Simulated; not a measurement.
**Charge state 0 of Sc_i (4-fold void) in MgSc2S4 (Fd-3m)**

Aim: the structure, spin and electronic states of Sc_i (4-fold void) in MgSc2S4 (Fd-3m) with charge 0. The model is a cell of 56 host atoms with 1 Sc put in.

Program: an electronic-structure code. Level of theory: plane-wave PAW DFT, PBEsol; relaxation and single points of a defect supercell. Results are calculated unless marked as measured.

## Step 1: The structure

The cell holds 57 atoms: 8 Mg, 17 Sc and 32 S. Its edges and angles: a = 10.581 Å, b = 10.581 Å, c = 10.581 Å, α = 90.0°, β = 90.0°, γ = 90.0°. It derives from MgSc2S4 (space group Fd-3m). Nearest the centre at fractional (0.162, 0.125, 0.088): Sc57 at 0.00 Å, Mg1 at 2.36 Å, Mg5 at 2.36 Å, S25 at 2.36 Å, S49 at 2.36 Å, S53 at 2.79 Å, S46 at 2.79 Å, S37 at 3.16 Å.

Screening for the image-charge correction: ε∞ = 6.61, ε0 = 15.67, from a response run on this crystal (DFPT, PBEsol) at that run's own cell.

The cell's shortest repeat is 10.6 Å.

The total moment is held at 1 μB.

## Step 2: Geometry, PBEsol

Random displacements of about 0.05 Å break the site symmetry at the start, so that the relaxation can reach a distorted minimum if there is one. Forces are taken at one point at (¼, ¼, ¼). The electron count is odd, so at least one spin is unpaired; this run locks the moment at 1 μB.

q0_M1.relax/input.yaml reads:

```yaml
crystal:
  lattice:
    - [10.58071308, 0.0, 0.0]
    - [0.0, 10.58071308, 0.0]
    - [0.0, 0.0, 10.58071308]
  atoms:
    - { symbol: Mg, position: [0.0, 0.0, 0.0] }
    - { symbol: Mg, position: [0.0, 0.5, 0.5] }
    - { symbol: Mg, position: [0.5, 0.0, 0.5] }
    - { symbol: Mg, position: [0.5, 0.5, 0.0] }
    - { symbol: Mg, position: [0.25, 0.25, 0.25] }
    - { symbol: Mg, position: [0.25, 0.75, 0.75] }
    - { symbol: Mg, position: [0.75, 0.25, 0.75] }
    - { symbol: Mg, position: [0.75, 0.75, 0.25] }
    - { symbol: Sc, position: [0.125, 0.125, 0.625] }
    - { symbol: Sc, position: [0.125, 0.625, 0.125] }
    - { symbol: Sc, position: [0.625, 0.125, 0.125] }
    - { symbol: Sc, position: [0.625, 0.625, 0.625] }
    - { symbol: Sc, position: [0.375, 0.375, 0.625] }
    - { symbol: Sc, position: [0.375, 0.875, 0.125] }
    - { symbol: Sc, position: [0.875, 0.375, 0.125] }
    - { symbol: Sc, position: [0.875, 0.875, 0.625] }
    - { symbol: Sc, position: [0.375, 0.125, 0.875] }
    - { symbol: Sc, position: [0.375, 0.625, 0.375] }
    - { symbol: Sc, position: [0.875, 0.125, 0.375] }
    - { symbol: Sc, position: [0.875, 0.625, 0.875] }
    - { symbol: Sc, position: [0.125, 0.375, 0.875] }
    - { symbol: Sc, position: [0.125, 0.875, 0.375] }
    - { symbol: Sc, position: [0.625, 0.375, 0.375] }
    - { symbol: Sc, position: [0.625, 0.875, 0.875] }
    - { symbol: S, position: [0.38308278, 0.11691722, 0.11691722] }
    - { symbol: S, position: [0.38308278, 0.61691722, 0.61691722] }
    - { symbol: S, position: [0.88308278, 0.11691722, 0.61691722] }
    - { symbol: S, position: [0.88308278, 0.61691722, 0.11691722] }
    - { symbol: S, position: [0.36691722, 0.36691722, 0.86691722] }
    - { symbol: S, position: [0.36691722, 0.86691722, 0.36691722] }
    - { symbol: S, position: [0.86691722, 0.36691722, 0.36691722] }
    - { symbol: S, position: [0.86691722, 0.86691722, 0.86691722] }
    - { symbol: S, position: [0.36691722, 0.13308278, 0.63308278] }
    - { symbol: S, position: [0.36691722, 0.63308278, 0.13308278] }
    - { symbol: S, position: [0.86691722, 0.13308278, 0.13308278] }
    - { symbol: S, position: [0.86691722, 0.63308278, 0.63308278] }
    - { symbol: S, position: [0.11691722, 0.11691722, 0.38308278] }
    - { symbol: S, position: [0.11691722, 0.61691722, 0.88308278] }
    - { symbol: S, position: [0.61691722, 0.11691722, 0.88308278] }
    - { symbol: S, position: [0.61691722, 0.61691722, 0.38308278] }
    - { symbol: S, position: [0.38308278, 0.38308278, 0.38308278] }
    - { symbol: S, position: [0.38308278, 0.88308278, 0.88308278] }
    - { symbol: S, position: [0.88308278, 0.38308278, 0.88308278] }
    - { symbol: S, position: [0.88308278, 0.88308278, 0.38308278] }
    - { symbol: S, position: [0.13308278, 0.36691722, 0.63308278] }
    - { symbol: S, position: [0.13308278, 0.86691722, 0.13308278] }
    - { symbol: S, position: [0.63308278, 0.36691722, 0.13308278] }
    - { symbol: S, position: [0.63308278, 0.86691722, 0.63308278] }
    - { symbol: S, position: [0.13308278, 0.13308278, 0.86691722] }
    - { symbol: S, position: [0.13308278, 0.63308278, 0.36691722] }
    - { symbol: S, position: [0.63308278, 0.13308278, 0.36691722] }
    - { symbol: S, position: [0.63308278, 0.63308278, 0.86691722] }
    - { symbol: S, position: [0.11691722, 0.38308278, 0.11691722] }
    - { symbol: S, position: [0.11691722, 0.88308278, 0.61691722] }
    - { symbol: S, position: [0.61691722, 0.38308278, 0.61691722] }
    - { symbol: S, position: [0.61691722, 0.88308278, 0.11691722] }
    - { symbol: Sc, position: [0.161988, 0.125, 0.088012] }
  host:
    repeats: [1, 1, 1]
    atoms:
      - { symbol: Mg, position: [0.0, 0.0, 0.0] }
      - { symbol: Mg, position: [0.0, 0.5, 0.5] }
      # ... 54 more atoms of the perfect host
basis:
  ecutwfc: 420
  xc_grid: 2
hamiltonian:
  xc: pbesol
kpoints:
  mp_grid: { grid: [1, 1, 1], shift: [0.25, 0.25, 0.25] }
magnetization:
  spin_polarized: true
  initial_magnetization: 1
  spin_locking: { lock_magnetization: hard }
scf:
  occupations: { method: fixed }
  max_iter: 60
output:
  forces: true
  charged_corrections:
    epsilon: 6.61
    static_epsilon: 15.67
    defect_position: [0.161988, 0.125, 0.088012]
relax:
  f_tol: 0.02
  max_steps: 80
  random_displacement: { amplitude: 0.05, seed: 6406 }
checkpoint:
  write: "../q0_M1.relax.run"
  compress: false
  write_wavefunctions: true
  write_every: 100000
```

Started as:

```console
> dft run input.yaml --threads 4 --pin off --max-ram 14131MiB --backend cpu --events-out ev --progress --plain --runs-dir out
```

Numbers of over 12 decimals in the logs are rounded to 6 here.

Log:

```text
[... repeated set-up lines and file paths are left out, and long positions are rounded to six places ...]
Engine: dft, aarch64-unknown-linux-gnu
Pseudopotentials: kind: paw
Pseudopotential: Mg, paw, valence charge 10, recommended cutoff 420 eV (normal), Mg.paw
Pseudopotential: Sc, paw, valence charge 11, recommended cutoff 420 eV (normal), Sc.paw
Pseudopotential: S, paw, valence charge 6, recommended cutoff 420 eV (normal), S.paw
Functional definition: PBEsol
  exchange = pbesol_x
  correlation = pbesol_c
Crystal: 57 atoms, lattice volume = 1184.527 Å³
Basis set: ecut = 420 eV, 23031 PW (Γ), exchange–correlation on 144×144×144 points (8 copies of the dense FFT grid, shifted against one another)
Bands: 287, of which v1, the nominal top of the filled ones, is band 230 counted from 1 (229 counted from 0)
Symmetry: 1 space group operations
k-points: 1
Non-local potential: Mg, projectors of the file, l = 0: 3, l = 1: 2, l = 2: 1
Non-local potential: Sc, projectors of the file, l = 0: 3, l = 1: 2, l = 2: 3, l = 3: 1
Non-local potential: S, projectors of the file, l = 0: 2, l = 1: 2, l = 2: 2
PAW form: soft (Blöchl's): semilocal exchange-correlation on the pseudo side does not see the compensation charge
PAW frozen core: Mg, regenerated for the run's functional, and the local potential with it (the file was generated under x = pbe(κ = 0.804, μ = 0.219515), c = pbe(β = 0.066725))
PAW frozen core: Sc, regenerated for the run's functional, and the local potential with it (the file was generated under x = pbe(κ = 0.804, μ = 0.219515), c = pbe(β = 0.066725))
PAW frozen core: S, regenerated for the run's functional, and the local potential with it (the file was generated under x = pbe(κ = 0.804, μ = 0.219515), c = pbe(β = 0.066725))
PAW one-centre angular grid: Mg, 110 points (default); XC on 64 Gauss nodes
PAW one-centre angular grid: Sc, 590 points (default); XC on 64 Gauss nodes
PAW one-centre angular grid: S, 110 points (default); XC on 64 Gauss nodes
Initial density: superposition of atomic densities (chi_scale 0.1, normalization cell, long waves kept (reshape's long-wave potential 0.19 eV rms))
Starting moments: Σ|m| = 1 μB on 57 of 57 sites
Initial wavefunctions: pseudopotential atomic-orbital guess
Functional: x = pbesol(κ = 0.804, μ = 0.123457), c = pbesol(β = 0.046)
SCF iter   1: F=—  HF=-79617.861611 eV  |F-HF|=—  |Δ(HF+E_count)|=         —  Δρ=2.79e-2 (↑2.79e-2 ↓2.42e-2)  dr2=8.65e1  dr2_m=1.61e-1  M=1.000 μB ∫|m|=1.014 μB  β_m=0.30  ethr=3.10e-3  ⟨swp⟩=4.0  Hψ=1542  notcnv=0  defer=102
preconditioner: auto → Resta (q_TF=auto, 2.330 Å⁻¹)  ε∞=7.1  [insulator: Δε(μ)=0.113 eV  Ē_g=7.004 eV  n_scr=250 (ndim 8)  ℏωp=17.4 eV  f_vac=0.000  ε∞_Penn≈7.1]
spin=Collinear: Resta preconditioning applied to the charge; magnetization (m = ρ↑ − ρ↓) channel mixes plain (no charge-response kernel on spin).
SCF iter   2: F=—  HF=-79609.586891 eV  |F-HF|=—  |Δ(HF+E_count)|=    8.27e0  Δρ=1.38e-2 (↑1.38e-2 ↓1.35e-2)  dr2=1.80e1  dr2_m=2.50e-2  M=1.000 μB ∫|m|=1.014 μB  β_m=0.33  ethr=3.10e-3  ⟨swp⟩=3.0  Hψ=1052  notcnv=0  defer=108
SCF iter   3: F=—  HF=-79607.357519 eV  |F-HF|=—  |Δ(HF+E_count)|=    2.23e0  Δρ=9.01e-3 (↑8.82e-3 ↓9.01e-3)  dr2=7.59e0  dr2_m=1.00e-2  M=1.000 μB ∫|m|=1.025 μB  β_m=0.56  ethr=3.10e-3  ⟨swp⟩=2.0  Hψ=629  notcnv=0  defer=100
SCF iter   4: F=—  HF=-79605.991056 eV  |F-HF|=—  |Δ(HF+E_count)|=    1.37e0  Δρ=3.10e-3 (↑3.10e-3 ↓2.71e-3)  dr2=7.42e-1  dr2_m=3.13e-3  M=1.000 μB ∫|m|=1.102 μB  β_m=0.59  ethr=1.65e-3  ⟨swp⟩=2.0  Hψ=770  notcnv=0  defer=102
SCF iter   5: F=—  HF=-79605.950431 eV  |F-HF|=—  |Δ(HF+E_count)|=   4.06e-2  Δρ=1.70e-3 (↑1.70e-3 ↓1.31e-3)  dr2=1.84e-1  dr2_m=2.29e-3  M=1.000 μB ∫|m|=1.121 μB  β_m=0.65  ethr=1.62e-4  ⟨swp⟩=3.0  Hψ=895  notcnv=0  defer=111
SCF iter   6: F=—  HF=-79605.962893 eV  |F-HF|=—  |Δ(HF+E_count)|=   1.25e-2  Δρ=8.84e-4 (↑8.84e-4 ↓6.92e-4)  dr2=5.55e-2  dr2_m=4.72e-4  M=1.000 μB ∫|m|=1.141 μB  β_m=0.68  ethr=4.01e-5  ⟨swp⟩=2.5  Hψ=966  notcnv=0  defer=111
SCF iter   7: F=—  HF=-79605.975419 eV  |F-HF|=—  |Δ(HF+E_count)|=   1.25e-2  Δρ=2.88e-4 (↑2.88e-4 ↓2.77e-4)  dr2=5.94e-3  dr2_m=1.42e-5  M=1.000 μB ∫|m|=1.148 μB  β_m=0.81  ethr=1.21e-5  ⟨swp⟩=3.0  Hψ=750  notcnv=0  defer=111
SCF iter   8: F=—  HF=-79605.981017 eV  |F-HF|=—  |Δ(HF+E_count)|=   5.60e-3  Δρ=1.72e-4 (↑1.72e-4 ↓1.38e-4)  dr2=2.49e-3  dr2_m=9.83e-6  M=1.000 μB ∫|m|=1.151 μB  β_m=0.77  ethr=1.29e-6  ⟨swp⟩=2.0  Hψ=858  notcnv=0  defer=111
SCF iter   9: F=—  HF=-79605.981615 eV  |F-HF|=—  |Δ(HF+E_count)|=   5.98e-4  Δρ=6.03e-5 (↑6.03e-5 ↓5.23e-5)  dr2=2.94e-4  dr2_m=1.39e-6  M=1.000 μB ∫|m|=1.152 μB  β_m=0.79  ethr=5.43e-7  ⟨swp⟩=2.0  Hψ=756  notcnv=0  defer=111
SCF iter  10: F=—  HF=-79605.981718 eV  |F-HF|=—  |Δ(HF+E_count)|=   1.04e-4  Δρ=2.83e-5 (↑2.83e-5 ↓2.43e-5)  dr2=6.05e-5  dr2_m=2.50e-7  M=1.000 μB ∫|m|=1.153 μB  β_m=0.72  ethr=6.39e-8  ⟨swp⟩=3.0  Hψ=888  notcnv=0  defer=111
SCF iter  11: F=—  HF=-79605.981729 eV  |F-HF|=—  |Δ(HF+E_count)|=   1.04e-5  Δρ=1.28e-5 (↑1.28e-5 ↓1.13e-5)  dr2=1.17e-5  dr2_m=8.48e-8  M=1.000 μB ∫|m|=1.153 μB  β_m=0.71  ethr=1.32e-8  ⟨swp⟩=2.0  Hψ=910  notcnv=0  defer=111
SCF iter  12: F=—  HF=-79605.981733 eV  |F-HF|=—  |Δ(HF+E_count)|=   3.71e-6  Δρ=8.01e-6 (↑8.01e-6 ↓6.25e-6)  dr2=4.48e-6  dr2_m=4.73e-8  M=1.000 μB ∫|m|=1.153 μB  β_m=0.71  ethr=2.18e-9  ⟨swp⟩=4.0  Hψ=1661  notcnv=0
SCF iter  13: F=-79605.981733 eV  HF=-79605.981733 eV  |F-HF|=6.00e-8  |Δ(HF+E_count)|=   7.45e-7  Δρ=2.92e-6 (↑2.92e-6 ↓2.49e-6)  dr2=4.74e-7  dr2_m=1.03e-8  M=1.000 μB ∫|m|=1.154 μB  ethr=9.75e-10  ⟨swp⟩=3.0  Hψ=1044  notcnv=0
SCF 1 converged in 13 iterations: F = -79605.981733 eV  dr2 = 4.74e-7
  greatest PAW one-centre occupation: 1.000 electrons in one spin orbital (limit 2), on the Mg atom at site 4 (counted from 0), in its partial waves of l = 0
relax step   1: F+E_penalty+E_count = -79605.98173328 eV  Δ(F+E_penalty+E_count) = +0.000e0 eV  max|allowed force component| = 3.753e0 eV/Å  Δτ_max = 0.0000 Å  (13 SCF iters, dr2 threshold 1.00e-5 eV, accepted)
[... the SCF cycles and remarks between the steps are left out from here to the last step ...]
relax step   2: F+E_penalty+E_count = -79607.93048428 eV  Δ(F+E_penalty+E_count) = -1.949e0 eV  max|allowed force component| = 1.779e0 eV/Å  Δτ_max = 0.1947 Å  (9 SCF iters, dr2 threshold 1.00e-4 eV, accepted)
relax step   3: F+E_penalty+E_count = -79608.78067118 eV  Δ(F+E_penalty+E_count) = -8.502e-1 eV  max|allowed force component| = 6.717e-1 eV/Å  Δτ_max = 0.1937 Å  (8 SCF iters, dr2 threshold 1.00e-4 eV, accepted)
relax step   4: F+E_penalty+E_count = -79609.00798424 eV  Δ(F+E_penalty+E_count) = -2.273e-1 eV  max|allowed force component| = 1.034e-1 eV/Å  Δτ_max = 0.2000 Å  (8 SCF iters, dr2 threshold 6.43e-5 eV, accepted)
relax step   5: F+E_penalty+E_count = -79609.01868306 eV  Δ(F+E_penalty+E_count) = -1.070e-2 eV  max|allowed force component| = 3.067e-2 eV/Å  Δτ_max = 0.0383 Å  (8 SCF iters, dr2 threshold 6.69e-7 eV, accepted)
SCF iter   1: F=—  HF=-79609.019910 eV  |F-HF|=—  |Δ(HF+E_count)|=         —  Δρ=2.04e-4 (↑1.96e-4 ↓2.04e-4)  dr2=1.73e-3  dr2_m=4.71e-6  M=1.000 μB ∫|m|=1.120 μB  β_m=0.30  ethr=3.87e-6  ⟨swp⟩=5.0  Hψ=1056  notcnv=0  defer=111
SCF iter   2: F=—  HF=-79609.019746 eV  |F-HF|=—  |Δ(HF+E_count)|=   1.64e-4  Δρ=1.42e-4 (↑1.34e-4 ↓1.42e-4)  dr2=6.51e-4  dr2_m=1.88e-6  M=1.000 μB ∫|m|=1.120 μB  β_m=0.52  ethr=3.77e-7  ⟨swp⟩=2.0  Hψ=616  notcnv=0  defer=110
SCF iter   3: F=—  HF=-79609.019669 eV  |F-HF|=—  |Δ(HF+E_count)|=   7.76e-5  Δρ=5.88e-5 (↑5.88e-5 ↓5.17e-5)  dr2=2.28e-4  dr2_m=9.87e-7  M=1.000 μB ∫|m|=1.121 μB  β_m=0.49  ethr=1.42e-7  ⟨swp⟩=2.5  Hψ=798  notcnv=0  defer=106
SCF iter   4: F=—  HF=-79609.019655 eV  |F-HF|=—  |Δ(HF+E_count)|=   1.37e-5  Δρ=1.56e-5 (↑1.56e-5 ↓1.56e-5)  dr2=1.34e-5  dr2_m=3.27e-8  M=1.000 μB ∫|m|=1.121 μB  β_m=0.61  ethr=4.98e-8  ⟨swp⟩=2.0  Hψ=879  notcnv=0  defer=106
SCF iter   5: F=—  HF=-79609.020605 eV  |F-HF|=—  |Δ(HF+E_count)|=   9.50e-4  Δρ=5.86e-6 (↑5.86e-6 ↓5.15e-6)  dr2=2.76e-6  dr2_m=1.43e-8  M=1.000 μB ∫|m|=1.121 μB  β_m=0.68  ethr=2.93e-9  ⟨swp⟩=2.0  Hψ=661  notcnv=0  defer=106
SCF iter   6: F=—  HF=-79609.020605 eV  |F-HF|=—  |Δ(HF+E_count)|=   3.72e-7  Δρ=2.36e-6 (↑2.36e-6 ↓2.06e-6)  dr2=5.42e-7  dr2_m=2.16e-9  M=1.000 μB ∫|m|=1.121 μB  β_m=0.72  ethr=6.01e-10  ⟨swp⟩=2.0  Hψ=709  notcnv=0  defer=106
SCF iter   7: F=—  HF=-79609.020605 eV  |F-HF|=—  |Δ(HF+E_count)|=   7.66e-8  Δρ=1.39e-6 (↑1.39e-6 ↓1.02e-6)  dr2=1.38e-7  dr2_m=2.01e-9  M=1.000 μB ∫|m|=1.121 μB  β_m=0.79  ethr=1.18e-10  ⟨swp⟩=2.0  Hψ=758  notcnv=0  defer=106
SCF iter   8: F=-79609.020605 eV  HF=-79609.020605 eV  |F-HF|=1.55e-8  |Δ(HF+E_count)|=   3.50e-8  Δρ=5.79e-7 (↑5.79e-7 ↓4.93e-7)  dr2=3.10e-8  dr2_m=1.07e-10  M=1.000 μB ∫|m|=1.121 μB  ethr=2.18e-11  ⟨swp⟩=3.5  Hψ=1439  notcnv=0
SCF 6 converged in 8 iterations: F = -79609.020605 eV  dr2 = 3.10e-8
relax step   6: F+E_penalty+E_count = -79609.02060546 eV  Δ(F+E_penalty+E_count) = -1.922e-3 eV  max|allowed force component| = 1.475e-2 eV/Å  Δτ_max = 0.0087 Å  (8 SCF iters, accepted)
NSCF: frozen V_eff on 1 k-points
the band table was solved once a step of the walk had ended and its energy, with any forces and stress, was formed, with the checks that follow a solve (2431 applications of the Hamiltonian). They found nothing against the state; [...]
SCF converged after 8 iterations
Stability checked in part: among states of this total moment the steps that led to this state did not find it unstable. No probe was made; neither looks for a lower state of another moment (fixed_total_moment; see scf.lower_state_search)
Magnetization: 1.0000 μB (230.0000 up, 229.0000 down)
Absolute magnetization: 1.1185 μB (∫|ρ↑−ρ↓|, with the PAW one-centre terms)
Spin contamination: 0.0025 ħ² per cell (⟨S²⟩ above its minimum at these occupations)
Per-site moments (μB) at R_I (Å): [(0.000268815, 0.933466), (0.000936005, 0.997776), (0.000784182, 0.997875), [... 54 left out ...]
Free energy (F): -79609.020605 eV
Harris-Foulkes:  -79609.020605 eV  (|F-HF|=1.55e-8)
Internal energy: -79609.020605 eV  (E = F + TS)
E sigma→0 (E₀):  -79609.020605 eV
Fermi energy:    7.991779 (↑ 7.991779, ↓ 7.754675) eV
--- Per-component energies (eV) ---
  E_band       = -5878.220639
  E_kinetic    = 8513.835591
  E_local      = -34168.034117  (includes V_loc(G=0)·N_el)
  E_nonlocal   = 3064.131924
  E_hartree    = 12184.510355
  E_xc         = -5105.526989
  E_vxc        = -5335.999408  (∫ρ·V_xc dr)
  E_paw        = -36774.718558  (= ΣΔE_a)
  E_vpaw       = -2321.176999  (= ΣTr[D̂ρ^β])
  E_aug_tail   = 0.000201  (compensation charges beyond the density's cutoff)
  E_ewald      = -27327.865713
  E_core_change = 4.646701  (= ΣΔE_core)
  E_smearing   = -0.000000  (= −TS)
  E_closure    = -0.000000  (closes the sum)
  Σ components = -79609.020605   (vs F -79609.020605, Δ=0.00e0)
--- Forces (eV/Å), atoms counted from 1 ---
  atom   1  Mg     0.01341795     0.00650422     0.00393230
  atom   2  Mg     0.00139724    -0.00381026    -0.00208934
  [... 2 atoms left out ...]
  atom   5  Mg    -0.00356057    -0.00918134    -0.01474683
  [... 11 atoms left out ...]
  atom  17  Sc     0.00162731    -0.00117626    -0.00305737
  [... 7 atoms left out ...]
  atom  25  S     -0.00062179     0.00104077     0.00335297
  [... 9 atoms left out ...]
  atom  35  S     -0.00414523    -0.00509662    -0.00083703
  [... 1 atom left out ...]
  atom  37  S     -0.00211912     0.00251685     0.00306929
  [... 8 atoms left out ...]
  atom  46  S     -0.00210746    -0.00128267    -0.00322282
  [... 2 atoms left out ...]
  atom  49  S     -0.00332448     0.00188190     0.00181296
  [... 3 atoms left out ...]
  atom  53  S      0.00137840    -0.00398854     0.00082429
  [... 3 atoms left out ...]
  atom  57  Sc     0.00313351     0.00211871     0.00130130
  max |Σ_I F_I| component: 7.28e-6 eV/Å
--- Band table (eV) ---
  k-point 0 ↑: bands = ["-68.2627", "-68.2626", "-68.0442", "-68.0432", [... 279 left out ...] "10.3249", "10.3300", "10.3565", "10.3716"]
  k-point 0 ↓: bands = ["-68.2626", "-68.2625", "-68.0444", "-68.0434", [... 279 left out ...] "10.3401", "10.3501", "10.3800", "10.4015"]
--- Relaxed structure (6 steps of the walk, 6 accepted, 0 SCFs on fresh bases) ---
  F+E_penalty+E_count = -79609.02060546 eV   max|allowed force component| = 1.475e-2 eV/Å
  atoms:
    - { symbol: Mg, position: [-0.024473, -0.024760, -0.026870] }
    - { symbol: Mg, position: [0.005686, 0.501216, 0.501186] }
    [... 2 atoms left out ...]
    - { symbol: Mg, position: [0.274511, 0.274796, 0.277006] }
    [... 11 atoms left out ...]
    - { symbol: Sc, position: [0.373565, 0.124041, 0.876799] }
    [... 7 atoms left out ...]
    - { symbol: S, position: [0.374309, 0.123917, 0.123632] }
    [... 9 atoms left out ...]
    - { symbol: S, position: [0.876598, 0.126501, 0.125735] }
    [... 1 atom left out ...]
    - { symbol: S, position: [0.123254, 0.122443, 0.373699] }
    [... 8 atoms left out ...]
    - { symbol: S, position: [0.126794, 0.876061, 0.125886] }
    [... 2 atoms left out ...]
    - { symbol: S, position: [0.127845, 0.126940, 0.875724] }
    [... 3 atoms left out ...]
    - { symbol: S, position: [0.123989, 0.373893, 0.123560] }
    [... 3 atoms left out ...]
    - { symbol: Sc, position: [0.125544, 0.124949, 0.124588] }
```

Wall time 3.7 min (4 threads of Arm Neoverse V1, shared host); peak memory 3.6 GiB.

Relaxation path:

| step | energy less that of the first step (eV) | largest force component (eV/Å) |
| --- | --- | --- |
| 1 | 0.0000 | 3.7528 |
| 2 | -1.9488 | 1.7794 |
| 3 | -2.7989 | 0.6717 |
| 4 | -3.0263 | 0.1034 |
| 5 | -3.0370 | 0.0307 |
| 6 | -3.0389 | 0.0147 |

The atoms that moved most (Å, from the sites as typed, ahead of the random displacement, the mean shift of all atoms taken out):

| atom | dx | dy | dz | length |
| --- | --- | --- | --- | --- |
| Sc57 | -0.384 | 0.000 | 0.384 | 0.543 |
| Mg1 | -0.257 | -0.261 | -0.287 | 0.466 |
| Mg5 | 0.261 | 0.263 | 0.283 | 0.466 |
| S41 | 0.181 | 0.171 | 0.149 | 0.290 |
| S32 | -0.165 | -0.172 | -0.164 | 0.289 |
| S35 | 0.104 | -0.069 | -0.081 | 0.149 |
| S46 | -0.065 | 0.097 | -0.079 | 0.141 |
| S53 | 0.076 | -0.097 | 0.067 | 0.140 |

The largest force component ends at 0.0147 eV/Å, within the tolerance of 0.02 eV/Å. The energy fell by 3.04 eV, counted from the randomly displaced start.

Neighbours of Sc57 at the end:

| atom | distance (Å) |
| --- | --- |
| S25 | 2.632 |
| S49 | 2.633 |
| S46 | 2.633 |
| S53 | 2.634 |
| S35 | 2.634 |
| S37 | 2.636 |
| Mg1 | 2.756 |
| Mg5 | 2.757 |

(Continued in part 2 of 2.)

[Logs are printed without paths, hosts, clocks, repeated set-up lines and the standing remarks that a program may print on its own settings, such as how far it seeks lower states.]

[Hosts, paths, dates, database ids (printed as entryN), source tags and the programs' standing remarks are cut or masked in the printed files.]

[A defect's name tells the site on which it was built; relaxed atoms can leave that site.]

[For some hosts the program warned that the k-mesh of the response run may be too coarse for force constants and the static dielectric constant; such warnings are not shown here.]
